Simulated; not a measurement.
# Mg_i (4-fold void) in MgH2 (P4_2/mnm), charge −1, part 2 of 2

Wanted: the geometry of Mg_i (4-fold void) at charge −1 in MgH2 (P4_2/mnm), and the states that it brings. We take a cell of 96 host atoms with 1 Mg put in.

Plane-wave PAW DFT, PBE and PBEsol; relaxation and single points of a defect supercell at fixed charge in a uniform background.

So far: The starting structure; Relaxation, PBE.

## 3. Levels and charges at this geometry

Level of this step: plane-wave PAW DFT, PBE; single point of a charged defect supercell on the structure relaxed with PBE.

The relaxed structure is kept and the sampling changed to a 2×2×2 shifted mesh. This run also reports how far each state near the gap is spread, and the spin density at the nuclei.

The sampling is now a 2×2×2 shifted mesh.

File qm1_M1.point/input.yaml:

```yaml
crystal:
  checkpoint: "../qm1_M1.relax.run"
  host: checkpoint
total_charge: -1
basis:
  ecutwfc: 420
  xc_grid: 2
hamiltonian:
  xc: pbe
kpoints:
  mp_grid: { grid: [2, 2, 2], shift: [0.5, 0.5, 0.5] }
magnetization:
  spin_polarized: true
  initial_magnetization: 1
  spin_locking: { lock_magnetization: hard }
scf:
  occupations: { method: fermi_dirac, width: 0.01 }
  max_iter: 60
output:
  forces: true
  eigenvalues: true
  charged_corrections:
    epsilon: [3.95, 3.95, 4.0]
    static_epsilon: [11.34, 11.34, 8.61]
    defect_position: [0.4375, 0.6875, 0.5625]
  eigenstates: { localisation: true }
  populations: true
  efg: {}
checkpoint:
  read: "../qm1_M1.relax.run"
  write: "../qm1_M1.point.run"
  compress: false
  write_wavefunctions: false
  write_every: 100000
```

Run with:

```
> dft run input.yaml --threads 4 --pin off --max-ram 6594MiB --backend cpu --events-out ev --progress --plain --runs-dir out
```

Numbers of over 12 decimals in the logs are rounded to 6 here.

Log:

```text
[...]
crystal.checkpoint: the structure is that of <dir>, a `relax` run, at its step 8: its result, under pbe at a charge of -1 e; 97 atoms read, 0 with a starting moment; crystal.structure_sha256 for this input is
[...]
Crystal: 97 atoms, lattice volume = 983.289 Å³
Basis set: ecut = 420 eV, 19225 PW (Γ), exchange–correlation on 150×150×180 points (8 copies of the dense FFT grid, shifted against one another)
Bands: 295, of which v1, the nominal top of the filled ones, is band 198 counted from 1 (197 counted from 0)
Symmetry: 1 space group operations
[...]
k-points: 4 of 8 (time reversal used)
[...]
Stability of the state it starts from, as read at its close in the collinear treatment: not read negative (Ritz values of 1 − χ₀K, real part plus size of imaginary part, from 0.47 to 1.3, by its mixing steps under no symmetry); [...]
Starting moments: Σ|m| = 1 μB on 97 of 97 sites; this step starts from the density that it was given
[...]
iter 1 solved again at ethr=8.30e-6 eV; its pass at ethr=3.10e-3 eV (dr2=3.28e-2 eV) is discarded
[...]
SCF iter   9: F=-64508.983028 eV  HF=-64508.983028 eV  |F-HF|=1.96e-10  |Δ(HF+E_count)|=   3.61e-9  Δρ=7.10e-8 (↑7.10e-8 ↓6.20e-8)  dr2=4.37e-10  dr2_m=5.94e-12  M=1.000 μB ∫|m|=1.060 μB  ethr=1.00e-12  ⟨swp⟩=1.0  Hψ=5703  notcnv=0
SCF 1 converged in 9 iterations: F = -64508.983028 eV  dr2 = 4.37e-10
[...]
SCF converged after 9 iterations
[...]
an eigenvalue changed by more than its tolerance at an iteration that met the thresholds in force, so the SCF went on 1 time: the last check was not made
the last check of whether an eigenvalue changes by more than its tolerance under the output density was not made (no_room)
Magnetization: 1.0000 μB (198.0000 up, 197.0000 down)
Absolute magnetization: 1.0601 μB (∫|ρ↑−ρ↓|, with the PAW one-centre terms)
[...]
Per-site moments (μB) at R_I (Å): [(0.00322595, 0.794344), (0.00191871, 0.787071), (0.002477, 0.796615), [... 94 left out ...]
Free energy (F): -64508.983028 eV
[...]
Internal energy: -64508.979683 eV  (E = F + TS)
E sigma→0 (E₀):  -64508.981355 eV
Entropy (-TS):   -0.003345 eV (-0.034 meV/atom)
Fermi energy:    6.080140 (↑ 6.151381, ↓ 5.935599) eV
[...]
--- Forces (eV/Å), atoms counted from 1 ---
  atom   1  Mg     0.00133595     0.00924587    -0.01182979
  atom   2  Mg     0.00968132     0.01154875    -0.02378297
  [... 21 atoms left out ...]
  atom  24  H     -0.08891762     0.05073638    -0.00140864
  [... 15 atoms left out ...]
  atom  40  Mg    -0.02787122    -0.01102329    -0.02377171
  [... 1 atom left out ...]
  atom  42  H     -0.04910432    -0.04781523     0.02249318
  [... 1 atom left out ...]
  atom  44  H      0.06184496    -0.03108692     0.00767781
  [... 8 atoms left out ...]
  atom  53  H     -0.02838633    -0.03379157    -0.01273353
  [... 28 atoms left out ...]
  atom  82  H      0.02907437     0.03308967     0.00008899
  atom  83  H     -0.06219832     0.03154588    -0.01855518
  [... 3 atoms left out ...]
  atom  87  Mg     0.02320407     0.00152163    -0.02883202
  [... 5 atoms left out ...]
  atom  93  H      0.04940930     0.04909058     0.03352431
  [... 3 atoms left out ...]
  atom  97  Mg    -0.00049531     0.00142972    -0.00330753
  max |Σ_I F_I| component: 2.40e-6 eV/Å
--- PAW observables at the nuclei: V_zz in 10²¹ V/m², potentials from the cell's mean, atoms counted from 1 ---
  [... 46 lines on atoms farther from the defect left out ...]
  atom  24  H  V_zz =    -0.497500   η = 0.8492   by run symmetry: allowed
            electrostatic potential = -39.031239 V   contact ρ = 2.938688 e/Å³   contact ρ_s (e/Å³): all electrons -0.003124, valence -0.003144
  [... 30 lines on atoms farther from the defect left out ...]
  atom  40  Mg V_zz =    -0.829303   η = 0.7656   by run symmetry: allowed
[...]
atom  42  H  V_zz =    -0.299394   η = 0.6122   by run symmetry: allowed
[...]
atom  44  H  V_zz =    +0.201994   η = 0.7772   by run symmetry: allowed
[...]
atom  53  H  V_zz =    -0.289864   η = 0.5744   by run symmetry: allowed
[...]
atom  82  H  V_zz =    -0.290142   η = 0.5058   by run symmetry: allowed
[...]
atom  83  H  V_zz =    +0.202939   η = 0.7713   by run symmetry: allowed
[...]
atom  87  Mg V_zz =    -0.827306   η = 0.7850   by run symmetry: allowed
[...]
atom  93  H  V_zz =    -0.298349   η = 0.6572   by run symmetry: allowed
[...]
atom  97  Mg V_zz =    +1.403867   η = 0.9661   by run symmetry: allowed
[...]
F Makov-Payne    = n/a  (the rows are of the electrons' constant alone; dft place-levels tells what screens the charge)
[...]
--- Band table (eV; the first three rows and the last of 8) ---
[...]
[... further k-points left out ...]
--- Löwdin populations: 97 sites ---
  site symbol       q [e]    m [muB]
     0     Mg      8.6095     0.0250
     1     Mg      8.5909     0.0125
  [... 21 atoms left out ...]
    23      H      1.6801     0.0011
  [... 15 atoms left out ...]
    39     Mg      8.6312     0.0225
  [... 1 atom left out ...]
    41      H      1.6631    -0.0017
  [... 1 atom left out ...]
    43      H      1.6507    -0.0004
  [... 8 atoms left out ...]
    52      H      1.6634    -0.0019
  [... 28 atoms left out ...]
    81      H      1.6637    -0.0018
    82      H      1.6506    -0.0004
  [... 3 atoms left out ...]
    86     Mg      8.6351     0.0210
  [... 5 atoms left out ...]
    92      H      1.6629    -0.0018
  [... 3 atoms left out ...]
    96     Mg      8.6547     0.0114
  spilling = 0.008615 (of n_electrons = 395.000000)
```

Elapsed: 3.4 min, on 4 threads of Arm Neoverse V2, shared host; peak memory 5.6 GiB; 13 min of CPU time.

The column dr2 measures how far the density is from self-consistency, as an energy; F and HF (Harris–Foulkes) agree once it is small.

Under PBE at a 2×2×2 shifted mesh the largest force component on this structure is 0.09 eV/Å.

States next to the filling edge at the first k-point, on the run's own zero (eigenstates.tsv). The participation number counts the atoms that a state is spread over, of 97; bands count from 0.

| spin | band | energy (eV) | occupation | participation | largest share on | share |
| --- | --- | --- | --- | --- | --- | --- |
| down | 191 | 1.666 | 1.00 | 49.0 | H84 | 0.05 |
| down | 192 | 1.698 | 1.00 | 42.6 | H21 | 0.04 |
| down | 193 | 1.726 | 1.00 | 50.6 | H11 | 0.05 |
| down | 194 | 1.738 | 1.00 | 48.4 | H56 | 0.04 |
| down | 195 | 1.877 | 1.00 | 61.3 | H33 | 0.03 |
| down | 196 | 5.769 | 1.00 | 87.5 | Mg26 | 0.02 |
| down | 197 | 6.009 | 0.00 | 82.2 | Mg87 | 0.02 |
| down | 198 | 6.281 | 0.00 | 87.3 | H82 | 0.02 |
| down | 199 | 6.439 | 0.00 | 53.4 | H44 | 0.04 |
| down | 200 | 6.611 | 0.00 | 76.9 | H82 | 0.03 |
| down | 201 | 6.632 | 0.00 | 63.4 | H53 | 0.04 |
| up | 192 | 1.690 | 1.00 | 42.7 | H66 | 0.04 |
| up | 193 | 1.716 | 1.00 | 51.1 | H11 | 0.05 |
| up | 194 | 1.729 | 1.00 | 46.6 | H43 | 0.04 |
| up | 195 | 1.869 | 1.00 | 61.4 | H33 | 0.03 |
| up | 196 | 5.694 | 1.00 | 85.4 | Mg26 | 0.02 |
| up | 197 | 5.949 | 1.00 | 79.5 | H83 | 0.02 |
| up | 198 | 6.241 | 0.00 | 86.8 | H82 | 0.02 |
| up | 199 | 6.371 | 0.00 | 52.0 | H44 | 0.04 |
| up | 200 | 6.526 | 0.00 | 58.9 | H93 | 0.04 |
| up | 201 | 6.565 | 0.00 | 76.2 | H53 | 0.03 |
| up | 202 | 6.696 | 0.00 | 80.7 | H36 | 0.02 |

Valence electrons by atom (Löwdin), nearest atoms first, with the excess over far atoms of the same element, which can also hold differences between inequivalent host sites (the log counts sites from 0):

| atom | distance from the centre (Å) | electrons | excess |
| --- | --- | --- | --- |
| Mg97 | 0.73 | 8.655 | 0.060 |
| H42 | 1.59 | 1.663 | -0.020 |
| H93 | 1.60 | 1.663 | -0.020 |
| H83 | 1.99 | 1.651 | -0.033 |
| H44 | 1.99 | 1.651 | -0.033 |
| H53 | 2.54 | 1.663 | -0.020 |
| H82 | 2.54 | 1.664 | -0.020 |
| Mg40 | 2.60 | 8.631 | 0.037 |

The atoms' spheres hold 0.16 of the 1 μB, none over 0.01 μB.

Isotropic hyperfine couplings from the contact spin densities (Fermi contact term with core polarisation, no dipolar part), the largest:

| atom | isotope | distance from the centre (Å) | contact spin density (e/Å³) | A (MHz) |
| --- | --- | --- | --- | --- |
| Mg26 | 25Mg | 2.86 | 0.675 | -27.4 |
| Mg85 | 25Mg | 2.87 | 0.668 | -27.1 |
| Mg49 | 25Mg | 4.37 | 0.508 | -20.6 |
| Mg74 | 25Mg | 4.38 | 0.494 | -20.1 |
| Mg14 | 25Mg | 3.18 | 0.479 | -19.5 |
| Mg37 | 25Mg | 3.17 | 0.469 | -19.0 |
| Mg76 | 25Mg | 3.38 | 0.346 | -14.0 |
| Mg40 | 25Mg | 2.60 | 0.344 | -14.0 |
| Mg62 | 25Mg | 5.74 | 0.318 | -12.9 |
| Mg1 | 25Mg | 5.74 | 0.316 | -12.8 |

## 4. Single point, PBEsol

PBEsol on the same structure is run to see how far the result rests on the functional, though not on the errors that semilocal functionals share; the sampling changes too, to the zone centre alone, so differences hold both changes.

The sampling is now the zone centre alone.

File qm1_M1.pbesol/input.yaml:

```yaml
crystal:
  checkpoint: "../qm1_M1.relax.run"
  host: checkpoint
total_charge: -1
basis:
  ecutwfc: 420
  xc_grid: 2
hamiltonian:
  xc: pbesol
kpoints:
  mp_grid: { grid: [1, 1, 1] }
magnetization:
  spin_polarized: true
  initial_magnetization: 1
  spin_locking: { lock_magnetization: hard }
scf:
  occupations: { method: fermi_dirac, width: 0.01 }
  max_iter: 60
output:
  forces: true
  eigenvalues: true
  charged_corrections:
    epsilon: [3.95, 3.95, 4.0]
    static_epsilon: [11.34, 11.34, 8.61]
    defect_position: [0.4375, 0.6875, 0.5625]
checkpoint:
  read: "../qm1_M1.relax.run"
  write: "../qm1_M1.pbesol.run"
  compress: false
  write_wavefunctions: false
  write_every: 100000
```

Log:

```text
[...]
Warning: checkpoint.read: hamiltonian.xc differs: saved pbe, current pbesol; the SCF iterates under this deck's functional from the saved state
[...]
Crystal: 97 atoms, lattice volume = 983.289 Å³
Basis set: ecut = 420 eV, 19225 PW (Γ), exchange–correlation on 150×150×180 points (8 copies of the dense FFT grid, shifted against one another)
Bands: 295, of which v1, the nominal top of the filled ones, is band 198 counted from 1 (197 counted from 0)
Symmetry: 1 space group operations
[...]
k-points: 1
[...]
SCF iter   9: F=-64108.195091 eV  HF=-64108.195091 eV  |F-HF|=2.18e-10  |Δ(HF+E_count)|=   4.07e-9  Δρ=1.33e-7 (↑7.80e-8 ↓1.33e-7)  dr2=5.20e-10  dr2_m=2.28e-11  M=1.000 μB ∫|m|=1.112 μB  ethr=1.44e-12  ⟨swp⟩=3.0  Hψ=1336  notcnv=0
SCF 1 converged in 9 iterations: F = -64108.195091 eV  dr2 = 5.20e-10
[...]
SCF converged after 9 iterations
[...]
--- Forces (eV/Å), atoms counted from 1 ---
  atom   1  Mg     0.00180200     0.00135846    -0.00198415
  atom   2  Mg    -0.00102327    -0.00353854    -0.00740954
  [... 21 atoms left out ...]
  atom  24  H      0.00231673     0.00552266     0.01119202
  [... 15 atoms left out ...]
  atom  40  Mg    -0.00846756    -0.00709953     0.00706221
  [... 1 atom left out ...]
  atom  42  H      0.00048753    -0.01366792     0.01640298
  [... 1 atom left out ...]
  atom  44  H      0.02426436     0.02768683    -0.00284918
  [... 8 atoms left out ...]
  atom  53  H      0.00764086    -0.00654072    -0.00175263
  [... 28 atoms left out ...]
  atom  82  H     -0.00687711     0.00697630    -0.00148081
  atom  83  H     -0.02433906    -0.02763554    -0.00261834
  [... 3 atoms left out ...]
  atom  87  Mg     0.00889214     0.00638655     0.00616165
  [... 5 atoms left out ...]
  atom  93  H      0.00041950     0.01407788     0.01519676
  [... 3 atoms left out ...]
  atom  97  Mg    -0.00070649     0.00110935    -0.00367332
  max |Σ_I F_I| component: 7.99e-5 eV/Å
[...]
--- Band table (eV) ---
[...]
[key lines of the parts left out:]
Magnetization: 1.0000 μB (198.0000 up, 197.0000 down)
Free energy (F): -64108.195091 eV
Fermi energy:    5.543116 (↑ 5.622544, ↓ 5.542382) eV
```

Elapsed: 17 s, on 4 threads; peak memory 1.9 GiB.

Under PBEsol at the zone centre alone the largest force component on this structure is 0.03 eV/Å. Filled and empty levels lie 0.05 eV apart, against 0.07 eV under PBE at the same k-points.

The atoms' spheres hold 0.17 of the 1 μB, none over 0.01 μB.

From the caveats of place-levels on the PBE run of this state at a 2×2×2 shifted mesh, each cut to its opening words:

- charge −1 (1 μB): how wide its charge is, is not read beside other atoms or cores, and a band state would take no correction
- charge −1 (1 μB): a band-filling correction moves a carrier to the host's band edge, which changes its energy by -0.449 eV
- charge −1 (1 μB): its moments are held at its close (magnetization.spin_locking), by a field of 0.071 eV a Bohr magneton, and its energy and levels are of the state that this [...]

## 5. Summary of results

```yaml
charge: −1
total_moment: 1.00 μB, locked in the input
energy_gained_in_the_first_finished_relaxation_of_this_state_as_set_up: 3.18 eV, from the start as set up
largest_displacement_from_the_places_given_at_the_start_pbe: 0.73 Å
neighbours_of_mg97_pbe: H 1.85, H 1.85, H 1.99, H 1.99, H 1.99, H 1.99 Å
states_at_the_filling_edge: filled in part
```

**Reading.** At charge −1 the cell relaxes by 3.18 eV from its start (a figure that depends in part on that start) in its first finished relaxation; after the last one (PBE) atoms stand up to 0.73 Å from the places given at the start. place-levels (PBE) holds charge −1 at 1 μB, and puts (0/−1) at 3.74 eV (with band filling) above the valence top, with a gap of 3.72 eV. The energy fell by 3.182 eV from the randomly displaced start; against the sites as typed, Mg97 ends farthest off, by 0.73 Å, once the mean shift is taken out. Mg97 ends 0.73 Å from where it was put, so the defect's name tells the start alone. Under PBE at a 2×2×2 shifted mesh, some levels at the filling edge are filled in part, under a smearing of 0.01 eV. Under PBE at a 2×2×2 shifted mesh, the place-levels run that reads this state adds a band-filling term of -0.45 eV, which it does where it finds carriers beyond a band edge of the host. Under PBE the spin or a carrier reads as spread out; as far as it is, those hyperfine couplings shrink as the cell grows and aren't those of a centre alone. Under PBEsol at the zone centre alone, the place-levels run that reads this state adds a band-filling term of -0.07 eV, which it does where it finds carriers beyond a band edge of the host. Keep in mind: PBE makes the gap too small and tends to spread out bound carriers.

[Logs are printed without paths, hosts, clocks, repeated set-up lines and the standing remarks that a program may print on its own settings, such as how far it seeks lower states.]

[Hosts, paths, dates, database ids (printed as entryN), source tags and the programs' standing remarks are cut or masked in the printed files.]

[A defect's name tells the site on which it was built; relaxed atoms can leave that site.]

[For some hosts the program warned that the k-mesh of the response run may be too coarse for force constants and the static dielectric constant; such warnings are not shown here.]
